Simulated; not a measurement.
**NaNbO3 (Lueshite): band gap by G0W0 on LDA**

Aim: the quasiparticle gap of NaNbO3 (Lueshite), starting from LDA.

Main program and level: unnamed code; LDA, then G0W0 on it, plane waves, PAW.

The database entry behind the starting cell is an old determination (1925), so it need not match the best structure at ambient conditions.

## Step 1: Starting point

The structure is cubic, space group Pm-3m (No. 221). Conventional cell: a = 3.906 Å, b = 3.906 Å, c = 3.906 Å, α = 90.00°, β = 90.00°, γ = 90.00°. Nearest to Na lie 12 O at 2.76 Å. Nearest to Nb lie 6 O at 1.95 Å. Nearest to O lie 2 Nb at 1.95 Å and 4 Na at 2.76 Å. Farther neighbours and most contacts between anions are not listed.

The cell and positions come from the Crystallography Open Database and are kept as given unless a step says otherwise. The default PAW set here is soft_1. Its files were made with PBE; for other functionals the partial waves and projectors stay those of PBE.

## Step 2: Bands along the symmetry lines

Levels along a band path and on the mesh show where this functional puts the band edges.

This step: DFT, LDA, plane waves, PAW.

The input, input.yaml:

```yaml
crystal:
  lattice:
    - [3.906, 0.0, 0.0]
    - [0.0, 3.906, 0.0]
    - [0.0, 0.0, 3.906]
  atoms:
    - { symbol: Na, position: [0.0, 0.0, 0.0] }
    - { symbol: Nb, position: [0.5, 0.5, 0.5] }
    - { symbol: O, position: [0.5, 0.5, 0.0] }
    - { symbol: O, position: [0.0, 0.5, 0.5] }
    - { symbol: O, position: [0.5, 0.0, 0.5] }
kpoints:
  mp_grid: { grid: [6, 6, 6] }
  band_path:
    path:
      - [[0.0, 0.0, 0.0], [0.0, 0.5, 0.0], [0.5, 0.5, 0.0], [0.0, 0.0, 0.0], [0.5, 0.5, 0.5], [0.0, 0.5, 0.0]]
      - [[0.5, 0.5, 0.5], [0.5, 0.5, 0.0]]
    npoints: 10
hamiltonian:
  xc: lda
  pseudopotentials: { kind: paw, paw: { folder: "./paw" } }
scf:
  occupations: { method: fermi_dirac, width: 0.02 }
  n_extra_bands: 5
output:
  eigenvalues: true
  write_density: true
  write_potential: true
  elf: true
  volumetric_format: npy
```

Run with:

```bash
$ dft run input.yaml --threads 3 --pin off --max-ram 92160MiB --backend cuda --events-out ev --progress --plain --runs-dir out --devices 1 --max-vram 13GiB
```

Numbers of over 12 decimals in the logs are rounded to 6 here.

Output:

```text
Warning: <dir> the record states the generating functional pbe (its physics header spells it `PBE`), which answers neither for hamiltonian.xc's functional nor for the lda family's — results may be inconsistent (PPs are generated against a specific XC)
Warning: <dir> the record states the generating functional pbe (its physics header spells it `PBE`), which answers neither for hamiltonian.xc's functional nor for the lda family's — results may be inconsistent (PPs are generated against a specific XC)
Warning: <dir> the record states the generating functional pbe (its physics header spells it `PBE`), which answers neither for hamiltonian.xc's functional nor for the lda family's — results may be inconsistent (PPs are generated against a specific XC)
scf.n_extra_bands = 5 over 20 filled bands (N_el = 40.0): the run solves 25 bands
GPUs: using 1 of 1 available (devices: 1).
Engine: dft, x86_64-unknown-linux-gnu
Pseudopotentials: kind: paw
Pseudopotential: Na, paw, valence charge 9, recommended cutoff 420 eV (normal), <dir>
Pseudopotential: Nb, paw, valence charge 13, recommended cutoff 420 eV (normal), <dir>
Pseudopotential: O, paw, valence charge 6, recommended cutoff 420 eV (normal), <dir>
Functional definition: SPW92
  exchange = slater_x
  correlation = pw_c
device memory: the entry about to start is reckoned to put 0.9 GiB on a device that reports 59.5 GiB free (of which the cap on the GPU budget leaves the run 13.0 GiB)
GPU FFT provider: cuFFT
GPU libraries: cuBLAS 13.8.2, cuFFT 12.4.0, cuSOLVER 12.3.4
Crystal: 5 atoms, lattice volume = 59.593 Å³
Basis set: ecut = 420 eV, 1189 PW (Γ)
Bands: 25, of which v1, the nominal top of the filled ones, is band 20 counted from 1 (19 counted from 0)
Symmetry: 48 space group operations
Space group: Pm-3m (ITA 221), of the structure as read, at distance tolerance 3.9e-5 Å
k-points: 20 of 216
Non-local potential: Na, projectors of the file, l = 0: 3, l = 1: 2, l = 2: 1
Non-local potential: Nb, projectors of the file, l = 0: 3, l = 1: 2, l = 2: 2, l = 3: 1
Non-local potential: O, projectors of the file, l = 0: 2, l = 1: 2, l = 2: 1
PAW form: soft (Blöchl's): semilocal exchange-correlation on the pseudo side does not see the compensation charge
PAW frozen core: Na, regenerated for the run's functional, and the local potential with it (the file was generated under x = pbe(κ = 0.804, μ = 0.219515), c = pbe(β = 0.066725))
PAW frozen core: Nb, regenerated for the run's functional, and the local potential with it (the file was generated under x = pbe(κ = 0.804, μ = 0.219515), c = pbe(β = 0.066725))
PAW frozen core: O, regenerated for the run's functional, and the local potential with it (the file was generated under x = pbe(κ = 0.804, μ = 0.219515), c = pbe(β = 0.066725))
PAW one-centre angular grid: Na, 110 points (default); XC on 64 Gauss nodes
PAW one-centre angular grid: Nb, 590 points (default); XC on 64 Gauss nodes
PAW one-centre angular grid: O, 110 points (default); XC on 64 Gauss nodes
Initial density: superposition of atomic densities (chi_scale 0.1, normalization cell, long waves kept (reshape's long-wave potential 0.01 eV rms))
Initial wavefunctions: pseudopotential atomic-orbital guess
GPU buffer pool allocated for 19683 grid points (all kernels)
GPU transforms: local potential and band sums: pruned to the plane-wave sphere, on 25×27×27
Functional: x = slater, c = lda
SCF iter   1: F=—  HF=-7581.367640 eV  |F-HF|=—  |Δ(HF+E_count)|=         —  Δρ=8.67e-2  dr2=4.06e0  ethr=3.10e-3  ⟨swp⟩=5.9  Hψ=2201  notcnv=0
preconditioner: auto → Resta (q_TF=auto, 2.553 Å⁻¹)  ε∞=3.6  [insulator: Δε(μ)=3.125 eV  Ē_g=16.311 eV  σ=0.020 eV  W_gap=1.00  n_scr=18 (ndim 8)  ℏωp=26.3 eV  f_vac=0.000  D(μ)=0.00/eV (n_scr^D=0)  ε∞_Penn≈3.6]
SCF iter   2: F=—  HF=-7580.344985 eV  |F-HF|=—  |Δ(HF+E_count)|=    1.02e0  Δρ=4.33e-2  dr2=5.64e-1  ethr=3.10e-3  ⟨swp⟩=2.4  Hψ=1127  notcnv=0  defer=20
SCF iter   3: F=—  HF=-7580.207877 eV  |F-HF|=—  |Δ(HF+E_count)|=   1.37e-1  Δρ=1.80e-2  dr2=1.28e-1  ethr=1.41e-3  ⟨swp⟩=2.5  Hψ=787  notcnv=0  defer=20
SCF iter   4: F=—  HF=-7580.173766 eV  |F-HF|=—  |Δ(HF+E_count)|=   3.41e-2  Δρ=2.76e-3  dr2=6.25e-3  ethr=3.19e-4  ⟨swp⟩=3.1  Hψ=838  notcnv=0  defer=20
SCF iter   5: F=—  HF=-7580.171745 eV  |F-HF|=—  |Δ(HF+E_count)|=   2.02e-3  Δρ=1.14e-3  dr2=6.55e-4  ethr=1.56e-5  ⟨swp⟩=2.1  Hψ=1043  notcnv=0  defer=20
SCF iter   6: F=—  HF=-7580.171692 eV  |F-HF|=—  |Δ(HF+E_count)|=   5.30e-5  Δρ=2.13e-4  dr2=2.48e-5  ethr=1.64e-6  ⟨swp⟩=2.0  Hψ=759  notcnv=0  defer=20
SCF iter   7: F=—  HF=-7580.171712 eV  |F-HF|=—  |Δ(HF+E_count)|=   2.02e-5  Δρ=3.46e-5  dr2=7.07e-7  ethr=6.19e-8  ⟨swp⟩=2.1  Hψ=745  notcnv=0  defer=20
SCF iter   8: F=-7580.171713 eV  HF=-7580.171713 eV  |F-HF|=1.81e-8  |Δ(HF+E_count)|=   1.87e-7  Δρ=5.29e-6  dr2=2.88e-8  ethr=2.50e-10  ⟨swp⟩=8.1  Hψ=1629  notcnv=0
SCF 1 converged in 8 iterations: F = -7580.171713 eV  dr2 = 2.88e-8
  greatest PAW one-centre occupation: 0.999 electrons in one spin orbital (limit 2), on the Na atom at site 0 (counted from 0), in its partial waves of l = 0
device memory: the entry about to start is reckoned to put 1.3 GiB on a device that reports 60.7 GiB free (of which the cap on the GPU budget leaves the run 13.0 GiB)
NSCF: frozen V_eff on 62 k-points, pencils in batches of 32, up to order 112
SCF converged after 8 iterations
Free energy (F): -7580.171713 eV
Harris-Foulkes:  -7580.171713 eV  (|F-HF|=1.81e-8)
Internal energy: -7580.171713 eV  (E = F + TS)
E sigma→0 (E₀):  -7580.171713 eV
Fermi energy:    8.242894 eV
--- Per-component energies (eV) ---
  E_band       = -372.505505
  E_kinetic    = 993.016747
  E_local      = -3196.811105  (includes V_loc(G=0)·N_el)
  E_nonlocal   = 534.670866
  E_hartree    = 1084.025462
  E_xc         = -413.533525
  E_vxc        = -520.793938  (∫ρ·V_xc dr)
  E_paw        = -3701.616471  (= ΣΔE_a)
  E_vpaw       = -350.645890  (= ΣTr[D̂ρ^β])
  E_aug_tail   = 0.002345  (compensation charges beyond the density's cutoff)
  E_ewald      = -2880.783380
  E_core_change = 0.857348  (= ΣΔE_core)
  E_smearing   = -0.000000  (= −TS)
  E_closure    = -0.000000  (closes the sum)
  Σ components = -7580.171713   (vs F -7580.171713, Δ=0.00e0)
--- Band table (eV; the first three rows and the last of 20) ---
  k-point 0: bands = [... 16 lower, 6.2182, 6.6487, 6.6487, 6.6487, 9.0748, 9.0748, 9.0748, 12.1185, ... 1 higher]
  k-point 1: bands = [... 16 lower, 5.8190, 6.1137, 6.5762, 6.5762, 9.0962, 9.9215, 9.9215, 12.6223, ... 1 higher]
  k-point 2: bands = [... 16 lower, 5.3871, 5.9127, 6.5589, 6.5589, 9.1398, 11.3063, 11.3063, 13.5773, ... 1 higher]
  k-point 19: bands = [... 16 lower, 2.7839, 7.3963, 7.3963, 7.3963, 13.2528, 13.2528, 13.2528, 14.5790, ... 1 higher]
```

Run time: 17 s. Hardware: 1 × NVIDIA H100 80GB HBM3 (shared by 6 runs) with 3 threads of AMD EPYC 7R13 (Zen 3), shared host; peak memory 0.93 GiB.

Numbers from this step:

```
filled bands         : 20
gap                  : 1.678 eV
valence top at       : R
conduction bottom at : Γ
least direct gap     : 2.426 eV
```

Over mesh and path the gap is 1.678 eV, from k = (0.500, 0.500, 0.500) to k = Γ. The least direct gap found is 2.426 eV, at k = Γ. The program's warnings for this run: pseudo functional mismatch.

Electronic bands along the path, in eV, zero at the top of the highest nominally filled band:

| point | band 17 | band 18 | band 19 | band 20 | band 21 | band 22 | band 23 | band 24 |
| --- | --- | --- | --- | --- | --- | --- | --- | --- |
| Γ | -1.18 | -0.75 | -0.75 | -0.75 | 1.68 | 1.68 | 1.68 | 4.72 |
| halfway | -1.84 | -1.38 | -0.83 | -0.83 | 1.72 | 3.24 | 3.24 | 5.76 |
| X | -2.11 | -1.58 | -0.84 | -0.84 | 1.77 | 4.57 | 4.57 | 6.18 |
| halfway | -2.10 | -1.71 | -1.27 | -0.60 | 3.29 | 4.59 | 5.02 | 7.26 |
| M | -2.00 | -2.00 | -1.38 | -0.02 | 4.61 | 4.61 | 5.82 | 7.65 |
| halfway | -1.78 | -1.75 | -1.20 | -0.76 | 3.19 | 3.34 | 3.97 | 6.59 |
| Γ | -1.18 | -0.75 | -0.75 | -0.75 | 1.68 | 1.68 | 1.68 | 4.72 |
| halfway | -2.92 | -0.93 | -0.93 | -0.62 | 3.79 | 4.11 | 4.11 | 7.36 |
| R | -4.61 | 0.00 | 0.00 | 0.00 | 5.86 | 5.86 | 5.86 | 7.18 |
| halfway | -3.09 | -0.83 | -0.80 | -0.47 | 4.03 | 4.95 | 5.14 | 8.19 |
| X | -2.11 | -1.58 | -0.84 | -0.84 | 1.77 | 4.57 | 4.57 | 6.18 |
| jump to R | -4.61 | 0.00 | 0.00 | 0.00 | 5.86 | 5.86 | 5.86 | 7.18 |
| halfway | -3.41 | -0.63 | -0.63 | -0.01 | 5.07 | 5.07 | 5.84 | 7.96 |
| M | -2.00 | -2.00 | -1.38 | -0.02 | 4.61 | 4.61 | 5.82 | 7.65 |

Electrostatic potential energy in the ac plane at fractional y = 0.500, with atoms of Nb and O within 0.2 Å of it. With pseudopotentials it is smooth inside the atoms' cores, unlike the true potential.

Ten even steps from '0' (-62 eV) to '9' (13 eV), each cell a mean:
```
99999643479999
99999755689999
99999887889999
99998765678999
67987432357887
34785200036864
23674100025753
34675100036854
56886311247876
99998654578999
99999877889999
99999866799999
99999643479999
99999532369999
```
Columns run along a (3.9 Å; values clipped at the 3rd and 97th percentile), rows up along c (3.9 Å). Atoms in or near the plane, at fractional coordinates: Nb at (0.50, 0.50), O at (0.50, 0.00), O at (0.00, 0.50).

ELF in the ac plane at fractional y = 0.500, with atoms of Nb and O within 0.2 Å of it. It is the smooth field of the valence electrons, not physical close to the nuclei.

Ten even steps from '0' (0.01) to '9' (0.80), each cell a mean:
```
00158986898300
00027999995200
43112556542123
87411244321258
99732688852499
79944986883598
47945851684696
68945975884598
99833798962599
98521355421278
54212344431125
11025899974101
00148987997300
00159964798400
```
Columns run along a (3.9 Å), rows up along c (3.9 Å). Atoms in or near the plane, at fractional coordinates: Nb at (0.50, 0.50), O at (0.50, 0.00), O at (0.00, 0.50).

## Step 3: G0W0 on the 4×4×4 mesh

G0W0 replaces the xc potential by a self-energy built once from the orbitals of the start. Levels are corrected in the window of bands that the input names, at points of the mesh.

This step: G0W0 on LDA, plane waves, PAW.

input.yaml, the sections that differ from step 2:

```yaml
kpoints:
  mp_grid: { grid: [4, 4, 4] }
scf:
  occupations: { method: fixed }
gw:
  n_empty_bands: 472
  ecut_chi: 230.0
  qp_bands: [v2, c2]
  qp_kpoints: band_edges
  screening: { model: contour_deformation }
# crystal, hamiltonian: as in step 2
# output: removed
```

Output:

```text
[...]
GPUs: using 1 of 1 available (devices: 1).
[...]
GPU FFT provider: cuFFT
GPU libraries: cuBLAS 13.8.2, cuFFT 12.4.0, cuSOLVER 12.3.4
Crystal: 5 atoms, lattice volume = 59.593 Å³
Basis set: ecut = 420 eV, 1189 PW (Γ)
Bands: 25, of which v1, the nominal top of the filled ones, is band 20 counted from 1 (19 counted from 0)
Symmetry: 48 space group operations
[...]
k-points: 10 of 64
[...]
GPU buffer pool allocated for 19683 grid points (all kernels)
[...]
SCF iter   1: F=—  HF=-7581.353347 eV  |F-HF|=—  |Δ(HF+E_count)|=         —  Δρ=8.70e-2  dr2=4.10e0  ethr=3.10e-3  ⟨swp⟩=4.1  Hψ=1023  notcnv=0  defer=18
[...]
SCF iter   8: F=-7580.142423 eV  HF=-7580.142423 eV  |F-HF|=1.25e-8  |Δ(HF+E_count)|=   4.17e-7  Δρ=5.36e-6  dr2=2.39e-8  ethr=2.50e-10  ⟨swp⟩=8.4  Hψ=849  notcnv=0
SCF 1 converged in 8 iterations: F = -7580.142423 eV  dr2 = 2.39e-8
[...]
NSCF: frozen V_eff on 10 k-points, pencils in batches of 32, up to order 100
the band table was solved once the SCF had ended and its energy, with any forces and stress, was formed, with the checks that follow a solve (1097 applications of the Hamiltonian). They found nothing against the state; the energy, forces and stress were not computed again (output.eigenvalues in the input reference)
[...]
NSCF: frozen V_eff on 10 k-points
G₀W₀ screening: q 1/10
[... further progress lines ...]
SCF converged after 8 iterations
Free energy (F): -7580.142423 eV
[...]
Internal energy: -7580.142423 eV  (E = F + TS)
E sigma→0 (E₀):  -7580.142423 eV
Fermi energy:    7.404101 eV
[...]
--- Band table (eV; the first three rows and the last of 10) ---
  k-point 0: bands = [... 16 lower, 6.2251, 6.6552, 6.6552, 6.6552, 9.0604, 9.0604, 9.0604, 12.1217, ... 1 higher]
  k-point 1: bands = [... 16 lower, 5.5558, 6.0184, 6.5693, 6.5693, 9.1034, 10.6263, 10.6263, 13.1609, ... 1 higher]
  k-point 2: bands = [... 16 lower, 5.2949, 5.8240, 6.5635, 6.5635, 9.1473, 11.9582, 11.9582, 13.5650, ... 1 higher]
  k-point 9: bands = [... 16 lower, 2.7865, 7.4041, 7.4041, 7.4041, 13.2404, 13.2404, 13.2404, 14.5809, ... 1 higher]
--- G₀W₀: contour deformation, 7 samples at zero and on the imaginary axis and 2 off it, 64 q-points, 472 empty bands' worth ---
  eigenvalues of the whole cell's RPA ε∞ on this k-mesh (on a slab, of 1 + 4πα/V) = 6.7718, 6.7718, 6.7718; static W/v taken at q = 0 is 0.147671
  bands read: the sum over 492 bands ends inside a degenerate multiplet in 3 slots, whose members it reads at an even weight; the widest, k=9: bands 492 to 494 (counted from 1) at 1/3 each
  gw.qp_kpoints: band_edges: 7 of 10 stored k-points solved, in 1 pass; an edge of the gap read off the rows below is read off those points alone
    valence top: of the k-points left out ik 4 came nearest to being solved in a further pass, in band 20 (counted from 1, as in the quasiparticle table): it holds the edge there only if its correction is more favourable than any solved in that band by at least 0.598 eV; those differ by 0.058 eV
    conduction bottom: of the k-points left out ik 3 came nearest to being solved in a further pass, in band 21 (counted from 1, as in the quasiparticle table): it holds the edge there only if its correction is more favourable than any solved in that band by at least 1.514 eV; those differ by 0.037 eV
    ik  band        ε_KS         Σx   Σc(E_QP)       V_xc       Z   E_QP_lin       E_QP  E_QP is
     0    19      6.6552   -26.8773     4.3546   -22.0087  0.7214     6.1354     6.1412  root
     0    20      6.6552   -26.8773     4.3546   -22.0087  0.7214     6.1354     6.1412  root
     0    21      9.0604   -12.6827    -5.1422   -18.7448  0.7716     9.9956     9.9802  root
     0    22      9.0604   -12.6827    -5.1422   -18.7448  0.7716     9.9956     9.9802  root
     1    19      6.5693   -26.6779     4.3701   -21.7924  0.7186     6.0478     6.0539  root
     1    20      6.5693   -26.6779     4.3701   -21.7924  0.7186     6.0478     6.0539  root
     1    21      9.1034   -12.7379    -5.1755   -18.8388  0.7708    10.0444    10.0287  root
     1    22     10.6263   -14.4575    -5.0352   -20.3951  0.7436    11.5462    11.5288  root
     2    19      6.5635   -26.6529     4.3899   -21.7465  0.7177     6.0409     6.0471  root
     2    20      6.5635   -26.6529     4.3899   -21.7465  0.7177     6.0409     6.0471  root
     2    21      9.1473   -12.7966    -5.2094   -18.9370  0.7700    10.0942    10.0782  root
     2    22     11.9582   -15.2457    -5.6192   -21.8036  0.7140    12.9237    12.8970  root
     5    19      6.0179   -27.5567     4.5339   -22.4217  0.7248     5.4083     5.4168  root
     5    20      7.3824   -26.0245     4.3628   -21.2031  0.7090     6.9191     6.9238  root
     5    21     11.9917   -15.2430    -5.6834   -21.8690  0.7128    12.9616    12.9344  root
     5    22     11.9917   -15.2430    -5.6834   -21.8690  0.7128    12.9616    12.9344  root
     7    19      6.5980   -24.9563     4.3851   -20.0786  0.7043     6.0991     6.1054  root
     7    20      6.9290   -25.4901     4.4046   -20.6067  0.7055     6.4447     6.4502  root
     7    21     11.4198   -13.8974    -5.6343   -20.4762  0.7349    12.3884    12.3643  root
     7    22     12.3386   -14.1405    -6.0636   -21.1580  0.7172    13.3224    13.2925  root
     8    19      6.7738   -25.2520     4.4011   -20.3641  0.7049     6.2811     6.2870  root
     8    20      7.3929   -26.0460     4.3615   -21.2264  0.7091     6.9303     6.9349  root
     8    21     12.4517   -14.4554    -6.1445   -21.5566  0.7111    13.4399    13.4085  root
     8    22     12.4517   -14.4554    -6.1445   -21.5566  0.7111    13.4399    13.4085  root
     9    19      7.4041   -26.0674     4.3610   -21.2481  0.7092     6.9412     6.9458  root
     9    20      7.4041   -26.0674     4.3610   -21.2481  0.7092     6.9412     6.9458  root
     9    21     13.2404   -14.5867    -6.7592   -22.3024  0.6886    14.2243    14.1970  root
     9    22     13.2404   -14.5867    -6.7592   -22.3024  0.6886    14.2243    14.1970  root
```

It took 26 s on 1 × NVIDIA H100 80GB HBM3 (shared by 6 runs) with 3 threads; peak memory 1.5 GiB.

This step gave:

- bands summed: 492
- RPA ε∞ on this mesh (eigenvalues): 6.772, 6.772, 6.772
- plane waves in the screening matrix: 461
- q-points in the mesh: 64
- G0W0 gap over the corrected points: 3.034 eV
- k of the valence top: -0.5, -0.5, -0.5
- k of the conduction bottom: 0, 0, 0
- starting gap on the mesh: 1.656 eV
- Z at the valence top: 0.7092
- Z at the conduction bottom: 0.7716
- least direct G0W0 gap over the corrected points: 3.839 eV

Over 7 of 10 irreducible mesh points the G0W0 gap is 3.034 eV, from k = (-0.500, -0.500, -0.500) to k = Γ. The LDA gap of this run on the mesh is 1.656 eV. The two states that bound the G0W0 gap lie that far apart at the start, so the correction of the gap is 3.034 − 1.656 = +1.378 eV. The start of this run differs from the step before in mesh (6×6×6 and 4×4×4). The program's warnings for this run: pseudo functional mismatch.

Labels follow the order of the start: v1 is the top filled band, c1 the lowest empty one; levels that stay degenerate share a row, the window can cut a multiplet, doubted levels are not marked in this list, bands outside the window were not corrected, and the list may be a part of the corrected levels. Levels before and after the correction, in eV, zero at the valence-band top of each column:

|  | conduction bottom | valence top |
| --- | --- | --- |
| Kohn-Sham | 1.66 | 0.00 |
| G0W0 | 3.03 | 0.00 |

|  | level | occupation | energy (eV) |
| --- | --- | --- | --- |
| Kohn-Sham | Γ v2-v1 | 2 | -0.749 |
| Kohn-Sham | Γ c1-c2 | 0 | 1.656 |
| Kohn-Sham | (-0.5 -0.5 -0.5) v2-v1 | 2 | 0.000 |
| Kohn-Sham | (-0.5 -0.5 -0.5) c1-c2 | 0 | 5.836 |
| G0W0 | Γ v2-v1 | 2 | -0.805 |
| G0W0 | Γ c1-c2 | 0 | 3.034 |
| G0W0 | (-0.5 -0.5 -0.5) v2-v1 | 2 | 0.000 |
| G0W0 | (-0.5 -0.5 -0.5) c1-c2 | 0 | 7.251 |

The parts of the quasiparticle energy for the two states that bound the G0W0 gap, in eV on the run's own scale (QP = start + Σx + Σc − Vxc, with Σc at the quasiparticle energy):

| edge | k | band | start | Σx | Σc | Vxc | Z | QP |
| --- | --- | --- | --- | --- | --- | --- | --- | --- |
| valence top | (-0.500, -0.500, -0.500) | 19 | 7.404 | −26.067 | 4.361 | −21.248 | 0.709 | 6.946 |
| conduction bottom | Γ | 21 | 9.060 | −12.683 | −5.142 | −18.745 | 0.772 | 9.980 |

[end of part 1 of 2]

[Paths, hosts, dates, memory and timing lines, banners, echoed tables and standing remarks are left out of the program output.]

[Logs are printed without paths, hosts, clocks, repeated set-up lines and the standing remarks that a program may print on its own settings, such as how far it seeks lower states.]

[Runs of the session that timed out or met a known fault of the program may be left out.]

[Cells called generated may have been cut or substituted from an entry of the Crystallography Open Database or the Materials Project.]

[Hosts, paths, dates, database ids (printed as entryN), source tags and the programs' standing remarks are cut or masked in the printed files.]

[Where an RPA ε∞ is given, it is that of the G0W0 mesh and is not shown converged in it. Names of k-points follow the symmetry that the program found, which can be lower than the space group named. Band edges on a path are those of the sampled points; other points can move an edge, and change direct to indirect where valleys lie close.]

[Hybrid gaps are those of their k-mesh and are not shown converged in it.]
